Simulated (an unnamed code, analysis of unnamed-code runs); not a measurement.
# Ni_Mg in MgH2 (P4_2/mnm): configuration coordinates and capture (+1/0), part 2 of 2

How strongly does a change of charge at Ni_Mg couple to the lattice of MgH2 (P4_2/mnm)? We take a cell of 72 host atoms with 1 Mg taken out and 1 Ni put in, with the states relaxed beforehand.

unnamed code; plane-wave PAW DFT, PBEsol+U (4 eV); two charge states of a defect supercell on the line between their minima, with what follows for optical transitions and capture.

So far. Step 3 (Points between and beyond the minima): On a common scale the upper curve is charge +1 with an electron at the conduction bottom, so its minimum is set 2.05 eV (gap less level) over that of charge 0. Step 4 (Analysis of the line): ΔQ = 1.357 amu½ Å, ΔR = 0.511 Å, so the mode's mass is 7.0 amu. Point groups read at 0.1 Å tolerance: mmm (lower state), 2/m (upper state).

## (5) Vertical changes of charge, corrected

Level of this step: place-levels on PBEsol+U runs: charge-transition levels and formation energies with image-charge correction and potential alignment at the atomic sites (unnamed code).

In an optical transition the ions can't follow, so only the electrons screen the change of charge; place-levels corrects the end points with that in mind.

Input file cc1.vertical.yaml:

```yaml
host:
  run: host.point.run
  levels_from: { run: edges.point.run }
states: [q0.point.run, q0_M2.point.run, qp1_M1.point.run, qp1_M3.point.run]
geometry_from:
  q0.point.run: q0.relax_smeared.run
  q0_M2.point.run: q0_M2.relax_smeared.run
  qp1_M1.point.run: qp1_M1.relax_smeared.run
  qp1_M3.point.run: qp1_M3.relax_smeared.run
  host.point.run: host.relax.run
  cc1.qp1_M1.l1.run: qp1_M1.relax_smeared.run
  cc1.q0_M2.l0.run: q0_M2.relax_smeared.run
epsilon: [4.16, 4.16, 4.21]
static_epsilon: [11.89, 11.89, 8.5]
vertical:
  - { from: cc1.qp1_M1.l1.run, to: cc1.q0_M2.l1.run, alignment: { sites: { defect_position: [0.5, 0.5, 0.666667] } } }
  - { from: cc1.q0_M2.l0.run, to: cc1.qp1_M1.l0.run, alignment: { sites: { defect_position: [0.5, 0.5, 0.666667] } } }
```

Started as:

```console
$ dft place-levels cc1.vertical.yaml -- --threads 4 --pin off --max-ram 7536MiB
```

Numbers of over 12 decimals in the logs are rounded to 6 here.

Log:

```text
[...]
(+1/0) 1.424 eV above the valence edge, 2.049 eV under the conduction edge
vertical +1 to 0: -1.047 eV against the conduction edge, +2.427 eV against the valence edge
  from vertical[0].from (cc1.qp1_M1.l1.run) to vertical[0].to (cc1.q0_M2.l1.run): correction +0.078 eV (with +0.001 eV of the moments' energy among images, +0.000 omitted), at epsilon [4.16, 4.16, 4.21], the first's at [11.89, 11.89, 8.5]; [...]
  one-particle level at charge +1: +1.830 eV over the valence edge, correction -0.425 eV
  of that level: its mesh has one k-point along a cell vector, or a list of points, so that it can be tenths of an eV off: output.eigenstates.nscf_kmesh removes part of the error, and two divisions an axis in kpoints.mp_grid remove most of it
  one-particle level at charge 0: +3.044 eV over the valence edge, correction +0.580 eV
[...]
vertical 0 to +1: +3.131 eV against the conduction edge, -0.343 eV against the valence edge
[...]
of states[1] (q0_M2.point.run): its only k-point is the zone centre, where a defect's energies can be off by tenths of an eV or more: see "From the zone centre to a mesh" in the quickstart; [...]
[...]
of states[0] (q0.point.run): its only k-point is the zone centre, where a defect's energies can be off by tenths of an eV or more: see "From the zone centre to a mesh" in the quickstart; [...]
  of vertical[0].from (cc1.qp1_M1.l1.run): its only k-point is the zone centre, where a defect's energies can be off by tenths of an eV or more: see "From the zone centre to a mesh" in the quickstart; [...]
  of vertical[0].to (cc1.q0_M2.l1.run): its only k-point is the zone centre, where a defect's energies can be off by tenths of an eV or more: see "From the zone centre to a mesh" in the quickstart; stability_check_not_made
  of vertical[1].from (cc1.q0_M2.l0.run): its only k-point is the zone centre, where a defect's energies can be off by tenths of an eV or more: see "From the zone centre to a mesh" in the quickstart; [...]
  of vertical[1].to (cc1.qp1_M1.l0.run): its only k-point is the zone centre, where a defect's energies can be off by tenths of an eV or more: see "From the zone centre to a mesh" in the quickstart; [...]
```

Run time: 0.41 s. Hardware: 4 threads of Arm Neoverse V2, shared host.

Vertical changes of charge, corrected (eV). The first two columns give the cost with the electron taken from or given to that edge; the vertical level is the first column, with its sign turned where an electron leaves. One-particle levels count from the valence top, with their correction in brackets; a star marks one that the program finds not clear of the host's bands.

| charges | cost, electron at the valence top | cost, electron at the conduction bottom | correction | one-particle level, first charge | second charge |
| --- | --- | --- | --- | --- | --- |
| +1 to 0 | 2.43 | -1.05 | 0.08 | 1.83 (-0.42) | 3.04 (+0.58) |
| 0 to +1 | -0.34 | 3.13 | 0.56 | 1.00 (-0.06) | -0.23 (-1.06) * |

## (6) Orbitals for the electron–phonon coupling

The coupling needs overlaps of orbitals at neighbouring structures, which the program takes from norm-conserving runs with a tight threshold. They are made at the minimum of charge 0, the less charged state, and at four steps along the line, two short and two twice as long. The cutoff is set under the files' recommended 1333 eV to save time; its effect on the coupling is not tested here.

The input cc1.nc0/input.yaml has the atoms of cc1.q0_M2.l0/input.yaml; these sections differ:

```yaml
crystal:
  symmetry: { detect: false }
basis:
  xc_grid: 2
  ecutwfc: 820
hamiltonian:
  xc: pbesol
  hubbard: { sites: [{ species: Ni, l: d, u_eff: 4.0 }] }
  pseudopotentials: { kind: nc }
scf:
  occupations: { method: fermi_dirac, width: 0.01 }
  max_iter: 120
  lower_state_search: "off"
  n_extra_bands: 64
  convergence: { dr2_threshold: "1.0e-12 eV" }
output:
  orbitals: { bands: [v30, c30], seedname: "../cc1.nc0" }
  eigenstates: { localisation: true }
checkpoint:
  write: "../cc1.nc0.run"
  compress: false
  write_wavefunctions: true
  write_every: 100000
```

Left out against it: crystal.host.

Started as:

```console
$ dft run input.yaml --threads 4 --pin off --max-ram 7536MiB --backend cpu --events-out ev --progress --plain --runs-dir out
```

Log:

```text
[...]
Warning: basis.ecutwfc = 820 eV is below the records' recommended 1333.357926 eV, and the density's cutoff is lower with it unless basis.ecutrho_ratio is high enough to keep the records' density cutoff: compare with a run at a higher cutoff
Warning: the band count 213 (scf.n_extra_bands) hosts the net moment |M| = 2.0000 μB (N_el = 296) but caps the reachable moment at 2·n_bands − N_el = 130.0000 μB, below the 221 bands that the automatic rule leaves for it — a moment growing past the seed, or [...]
[...]
Crystal: 72 atoms, lattice volume = 723.489 Å³
Basis set: ecut = 820 eV, 38635 PW (Γ), exchange–correlation on 180×180×180 points (8 copies of the dense FFT grid, shifted against one another)
Bands: 213, of which v1, the nominal top of the filled ones, is band 148 counted from 1 (147 counted from 0)
Symmetry: 1 space group operations
k-points: 1
[...]
Starting moments: Σ|m| = 2 μB on 1 of 72 sites
[...]
SCF iter   1: F=—  HF=-42442.401725 eV  |F-HF|=—  |Δ(HF+E_count)|=         —  Δρ=6.56e-2 (↑6.25e-2 ↓6.56e-2)  dr2=1.02e2  dr2_m=1.31e0  M=2.000 μB ∫|m|=3.254 μB  β_m=0.30  ethr=3.10e-3  ⟨swp⟩=6.0  Hψ=1720  notcnv=0  defer=59
[...]
SCF iter  15: F=-42422.395715 eV  HF=-42422.395715 eV  |F-HF|=1.46e-11  |Δ(HF+E_count)|=  7.28e-12  Δρ=9.46e-9 (↑2.87e-9 ↓9.46e-9)  dr2=4.08e-13  dr2_m=1.29e-13  M=2.000 μB ∫|m|=2.193 μB  ethr=1.00e-12  ⟨swp⟩=3.0  Hψ=1008  notcnv=0
Converged-ψ floor refinement (derivative, response, wavefunction or occupation consumer): ⟨swp⟩=8.5  Hψ=1494  notcnv=0
SCF 1 converged in 15 iterations: F = -42422.395715 eV  dr2 = 4.08e-13
SCF converged after 15 iterations
[...]
Magnetization: 2.0000 μB (149.0000 up, 147.0000 down)
Absolute magnetization: 2.1931 μB (∫|ρ↑−ρ↓|)
[...]
Per-site moments (μB) at R_I (Å): [(-3.204820199242031e-5, 0.795917), (0.000162391, 0.802164), (-0.000623886, 0.787230), [... 69 left out ...]
Free energy (F): -42422.395715 eV
[...]
Internal energy: -42422.395715 eV  (E = F + TS)
E sigma→0 (E₀):  -42422.395715 eV
Fermi energy:    3.924375 (↑ 4.802078, ↓ 3.254950) eV
[...]
--- Band table (eV) ---
[...]
Occupation matrices written to <dir>
```

It took 29 s on 4 threads; peak memory 2.4 GiB; 1.9 min of CPU time.

Levels next to the filling edge (bands from 0):

| spin | band | energy (eV) | occupation | spread over (atoms) |
| --- | --- | --- | --- | --- |
| down | 141 | 1.624 | 1.00 | 22.1 |
| down | 142 | 1.629 | 1.00 | 17.7 |
| down | 143 | 1.631 | 1.00 | 19.5 |
| down | 144 | 1.653 | 1.00 | 20.4 |
| down | 145 | 1.664 | 1.00 | 19.7 |
| down | 146 | 1.700 | 1.00 | 16.6 |
| down | 147 | 4.809 | 0.00 | 3.8 |
| down | 148 | 4.847 | 0.00 | 3.9 |
| down | 149 | 6.599 | 0.00 | 58.4 |
| down | 150 | 6.863 | 0.00 | 50.6 |
| down | 151 | 6.895 | 0.00 | 43.1 |
| up | 143 | 1.613 | 1.00 | 17.6 |
| up | 144 | 1.629 | 1.00 | 18.5 |
| up | 145 | 1.653 | 1.00 | 19.5 |
| up | 146 | 1.678 | 1.00 | 11.9 |
| up | 147 | 2.963 | 1.00 | 9.4 |
| up | 148 | 3.039 | 1.00 | 9.9 |
| up | 149 | 6.565 | 0.00 | 59.0 |
| up | 150 | 6.768 | 0.00 | 47.1 |
| up | 151 | 6.856 | 0.00 | 41.4 |
| up | 152 | 7.039 | 0.00 | 54.3 |
| up | 153 | 7.039 | 0.00 | 48.2 |

The displaced runs:

| Q (amu½ Å) | outcome | energy less the first (meV) | time |
| --- | --- | --- | --- |
| -0.1975 | converged | 20.15 | 30 s |
| -0.0988 | converged | 6.34 | 30 s |
| 0.0988 | converged | 1.07 | 30 s |
| 0.1975 | converged | 9.47 | 29 s |

## (7) The coupling

The slope of the matrix element between the defect level and the band-edge states, along the line, is the coupling that drives capture.

Input file cc1.yaml:

```yaml
reference: cc1.nc0.orbitals
displaced: [cc1.nc1.orbitals, cc1.nc2.orbitals, cc1.nc3.orbitals, cc1.nc4.orbitals]
states: [v8, c8]
```

Started as:

```console
$ dft overlap-orbitals cc1.yaml
```

Log:

```text
5 exports of 60 bands, 1 k-points, 2 spin channels
  cc1.nc1.orbitals: displacement 0.0744 Å, of one atom 0.0300 Å at most, of the centre of mass 0.0000 Å (removed); Q -0.19753 amu^1/2 Å
[...]
electron–phonon couplings W at the reference, in eV/(amu^1/2 Å), by a polynomial of degree 3 in Q (geometries fitted: 4); the fit error is an estimate, the difference from a quadratic fit; collinearity error 2.6e-5
  no nonlocal correction: cc1.nc0.orbitals has a Hubbard term, whose projectors no export holds
spin up, k-point 0 (0.0000, 0.0000, 0.0000)
  state  energy (eV)  occupation  completeness       dE/dQ
  v8          1.6025      1.0000      0.999983    -0.00925
  v7          1.6034      1.0000      0.999946    -0.12103
  v6          1.6073      1.0000      0.999885    -0.06429
  v5          1.6134      1.0000      0.999973    -0.01384
  v4          1.6294      1.0000      0.999942    -0.01974
  v3          1.6531      1.0000      0.999969    -0.05836
  v2          1.6782      1.0000      0.999924    -0.06626
  v1          2.9635      1.0000      0.999634     0.65253
[...]
pair         difference (eV)         |W|   fit error   |W| (eV per Å of the norm)  derivative coupling of W (1/(amu^1/2 Å))
  v1 c1                 0.0759    0.254848    0.000234                     0.676354             3.356093
[...]
c1 c5                 3.9993    0.101951    0.000097                     0.270575             0.025492
[...]
v6 v2                 0.0709    0.026210    0.000047                     0.069560             0.369605
[...]
largest fit error between levels: 0.000234 eV/(amu^1/2 Å)
spin down, k-point 0 (0.0000, 0.0000, 0.0000)
  state  energy (eV)  occupation  completeness       dE/dQ
[...]
v4          1.6526      1.0000      0.999905     0.01292
  v3          1.6640      1.0000      0.999967    -0.05631
  v2          1.7003      1.0000      0.999884    -0.03065
  v1          4.8095      0.0000      0.999731     0.48474
[...]
c5          7.0588      0.0000      0.999899    -0.03352
  c6          7.0686      0.0000      0.999879    -0.00819
  c7          7.1100      0.0000      0.999905    -0.01830
  c8          7.1245      0.0000      0.999876     0.01143
[...]
largest fit error between levels: 0.000110 eV/(amu^1/2 Å)
written to cc1.orbital_overlaps
```

The job ended after 0.35 s (4 threads).

W = d⟨defect|H|band⟩/dQ in eV amu⁻½ Å⁻¹, root mean square over the states named: the first spread-out states under and over the defect level, with partners within 0.06 eV, five at most; they need not be the host's band edges:

| carrier | spin | defect level | edge states | \|W\| | \|W\| with the projectors' correction | fit error | slope of the defect level (same unit) |
| --- | --- | --- | --- | --- | --- | --- | --- |
| electron | up | c1 | c2 | 0.00223 | not made | 1.1e-6 | 0.866 |

The largest couplings of the defect level to single states of the window: v1 (-0.08 eV) 0.25, c5 (+4.00 eV) 0.10, c3 (+3.73 eV) 0.095, c7 (+4.04 eV) 0.069, v7 (-1.44 eV) 0.026.

## (8) Masses of the carriers

A charged centre draws or repels the carrier, by a factor that depends on its mass.

Input file masses/input.yaml:

```yaml
crystal:
  lattice:
    - [4.4771851102, 0.0, 0.0]
    - [0.0, 4.4771851102, 0.0]
    - [0.0, 0.0, 3.0077407024]
  atoms:
    - { symbol: Mg, position: [0.5, 0.5, 0.5] }
    - { symbol: Mg, position: [0.0, 0.0, 0.0] }
    - { symbol: H, position: [0.6955437521, 0.6955437521, 0.0] }
    - { symbol: H, position: [0.8044562479, 0.1955437521, 0.5] }
    - { symbol: H, position: [0.3044562479, 0.3044562479, 0.0] }
    - { symbol: H, position: [0.1955437521, 0.8044562479, 0.5] }
basis:
  ecutwfc: 420
  xc_grid: 2
hamiltonian:
  xc: pbesol
kpoints:
  mp_grid: { grid: [6, 6, 9] }
scf:
  occupations: { method: fixed }
  n_extra_bands: 6
  self_checks: high
output:
  eigenstates:
    kpoints:
      - [0.153646, 0.15625, -0.067708]
      - [0.17502298, 0.15625, -0.067708]
      - [0.13226902, 0.15625, -0.067708]
      - [0.153646, 0.17762698, -0.067708]
      - [0.153646, 0.13487302, -0.067708]
      - [0.153646, 0.15625, -0.0533471]
      - [0.153646, 0.15625, -0.0820689]
      - [0.398438, 0.398438, -0.5]
      - [0.41981498, 0.398438, -0.5]
      - [0.37706102, 0.398438, -0.5]
      - [0.398438, 0.41981498, -0.5]
      - [0.398438, 0.37706102, -0.5]
      - [0.398438, 0.398438, -0.4856391]
      - [0.398438, 0.398438, -0.5143609]
checkpoint:
  read: "../edges.run"
```

Started as:

```console
$ dft run input.yaml --threads 4 --pin off --max-ram 7536MiB --backend cpu --events-out ev --progress --plain --runs-dir out
```

Log:

```text
[...]
Crystal: 6 atoms, lattice volume = 60.291 Å³
Basis set: ecut = 420 eV, 1187 PW (Γ), exchange–correlation on 60×60×48 points (8 copies of the dense FFT grid, shifted against one another)
Bands: 18, of which v1, the nominal top of the filled ones, is band 12 counted from 1 (11 counted from 0)
Symmetry: 16 space group operations
[...]
k-points: 50 of 324
[...]
SCF 1 converged in 2 iterations: F = -3887.787055 eV  dr2 = 1.12e-11
[...]
NSCF: frozen V_eff on 14 k-points
SCF converged after 2 iterations
Free energy (F): -3887.787055 eV
[...]
Internal energy: -3887.787055 eV  (E = F + TS)
E sigma→0 (E₀):  -3887.787055 eV
Fermi energy:    1.995359 eV
[...]
--- Band table (eV; the first three rows and the last of 50) ---
[...]
[... further k-points left out ...]
```

The job ended after 0.57 s (4 threads; peak memory 0.32 GiB).

Second differences of the edge levels at 0.03 Å⁻¹, averaged as inverse masses over directions and degenerate bands, give 0.47 mₑ for electrons and 0.95 mₑ for holes (no spin–orbit coupling). They enter the Sommerfeld factor and the thermal velocity alone.

## (9) Capture of an electron, charge +1 to 0

The curves, the energy released (gap less level) and the coupling give the rate of capture by emission of many phonons. The lines are broadened by 0.8 of the final state's quantum from a parabola through all points (the command fits its own curves, starred points included); the degeneracy counts equivalent final structures from the two point groups; the ions beyond the cell enter as one more mode, at the host's longitudinal optical energy from its linear-response run.

Input file cc1.electron.yaml:

```yaml
curves:
  runs:
    initial: [cc1.qp1_M1.lm0.4.run, cc1.qp1_M1.l0.run, cc1.qp1_M1.l0.5.run, cc1.qp1_M1.l1.run, cc1.qp1_M1.l1.4.run]
    final: [cc1.q0_M2.lm0.4.run, cc1.q0_M2.l0.run, cc1.q0_M2.l0.5.run, cc1.q0_M2.l1.run, cc1.q0_M2.l1.4.run]
    polar_host:
      electronic_epsilon: 4.18
      static_epsilon: 10.63
      phonon_energy: "134.9 meV"
energy_released: "2.049 eV"
coupling: 0.00223
coupling_at: final
degeneracy: 1
carrier:
  effective_mass: 0.473
  charge_ratio: -1
  epsilon: 10.63
temperatures: [77, 200, 300, 400, 500, 600]
broadening: "45.2 meV"
```

Started as:

```console
$ dft capture-carriers cc1.electron.yaml
```

Log:

```text
initial          Q = 1.4341 u^1/2 Å, phonon energy 0.04983 eV, fitted to 0.05177 eV r.m.s.
final            Q = 0.0095 u^1/2 Å, phonon energy 0.05690 eV, fitted to 0.00305 eV r.m.s.
crossing         Q = 2.4880 u^1/2 Å, 0.3299 eV over the initial minimum, past the computed points
off the line     0.0000 u^1/2 Å at the most
beyond the cell  phonon energy 0.13490 eV, Huang–Rhys factor 2.4486, in the rates and not in the crossing
volume           723.49 Å^3
   T (K)   rate (1/s)   Sommerfeld   C (cm^3/s)     σ (cm^2)
    77.0     4.6082e9     2.0771e1   6.9251e-11   8.0492e-18
   200.0     5.4158e9     1.2892e1   5.0513e-11   3.6430e-18
   300.0     7.1693e9     1.0532e1   5.4628e-11   3.2169e-18
   400.0     9.6735e9     9.1291e0   6.3891e-11   3.2582e-18
   500.0    1.2711e10     8.1748e0   7.5176e-11   3.4290e-18
   600.0    1.6053e10     7.4730e0   8.6791e-11   3.6139e-18
note: cc1.qp1_M1.lm0.4.run: stability_check_not_made
note: cc1.qp1_M1.l0.run: stability_check_not_made
note: cc1.qp1_M1.l0.5.run: stability_check_not_made
note: cc1.qp1_M1.l1.run: stability_check_not_made
note: cc1.qp1_M1.l1.4.run: stability_check_not_made
note: cc1.q0_M2.lm0.4.run: stability_check_not_made
note: cc1.q0_M2.l0.run: stability_check_not_made
note: cc1.q0_M2.l0.5.run: stability_check_not_made
note: cc1.q0_M2.l1.run: stability_check_not_made
note: cc1.q0_M2.l1.4.run: stability_check_not_made
```

The job ended after 0.23 s (4 threads).

The same call with one choice changed, at 300 K:

| change | C (cm³/s) | ratio to the first |
| --- | --- | --- |
| none | 5.46e-11 | 1 |
| no polar mode of the host | 5.90e-13 | 0.011 |
| 2.249 eV released, off the level's value on purpose (wrong on purpose) | 1.58e-11 | 0.29 |
| a broadening of 0.1 phonon quanta (wrong on purpose) | 5.69e-11 | 1.0 |

The fitted parabolas miss points or take in starred ones, and a rate that needs many phonons depends steeply on them.

## (10) What came out

| Quantity | Value |
| --- | --- |
| level (plus 1/0) above the valence top | 1.42 eV |
| ΔQ | 1.36 amu½ Å |
| relaxation energy of charge plus 1 | 0.75 eV |
| relaxation energy of charge 0 | 0.70 eV |
| effective phonon of charge 0 | 57 meV |
| Huang–Rhys factor of charge 0 | 12.3 |
| vertical level, plus 1 to 0 | 2.43 eV above the valence top |
| vertical level, 0 to plus 1 | 0.34 eV above the valence top |
| coupling to the empty band states c2 | 0.0022 eV amu⁻½ Å⁻¹ |

What this shows: A change of charge +1/0 moves the atoms by ΔQ = 1.36 amu½ Å and the cell's lattice takes up 0.75 eV (charge +1) and 0.70 eV (charge 0). From the lower to the upper state's minimum the largest moves are 0.17 to 0.21 Å, by 4 H atoms, 1.7 Å from the defect's centre. One parabola misses the points of the upper curve by much, through anharmonicity or a point on another state, so phonon energy and S are rough. From the cell's curves alone, an electron falling from the conduction bottom emits at 1.35 eV, and lifting it back takes 2.80 eV. For +1 to 0, the corrected one-particle levels (1.83 and 3.04 eV) miss the vertical level from total energies (2.43 eV) by up to 0.62 eV; PBEsol+U (4 eV)'s curvature in the occupation and the error of the finite-size corrections both go into that miss. With the corrections the emission is 1.05 eV, not 1.35: the difference comes from what the ions beyond the cell would take up later and the corrections and alignments at the two structures. Along this line the defect level barely couples to the empty band states taken, so the printed electron coefficient (5.5e-11 cm³/s at 300 K) isn't taken as a result: other states of the band, or modes off this line, can couple more. The band states that the cell holds at the zone centre lie 1.39 eV farther apart than the gap, either because an edge doesn't fold onto this point or because the defect and the small cell push them apart; a coupling or rate may be that of a state off the edge. One coordinate stands for all modes. Where the curves cross high up or not at all, a rate falls steeply with the energy released, so the functional's gap error can move it by orders of magnitude. Ions beyond the cell can't answer the change of charge, so relaxation energies and S on the line, which come from uncorrected cell energies, are too small in ionic hosts, in small cells by a factor that can pass two. The runs told in this session's steps took 5.2 min of wall time together, on 4 threads. What this leaves open: sampling at the zone centre alone can move energies of charged and open-shell states by tenths of an eV or more in cells of this size; the images are only 9.0 Å apart; the impurity's levels and spin depend on the U chosen (Ni d 4.0 eV).

[Logs are printed without paths, hosts, clocks, repeated set-up lines and the standing remarks that a program may print on its own settings, such as how far it seeks lower states.]

[Hosts, paths, dates, database ids (printed as entryN), source tags and the programs' standing remarks are cut or masked in the printed files.]

[For some hosts the program warned that the k-mesh of the response run may be too coarse for force constants and the static dielectric constant; such warnings are not shown here.]
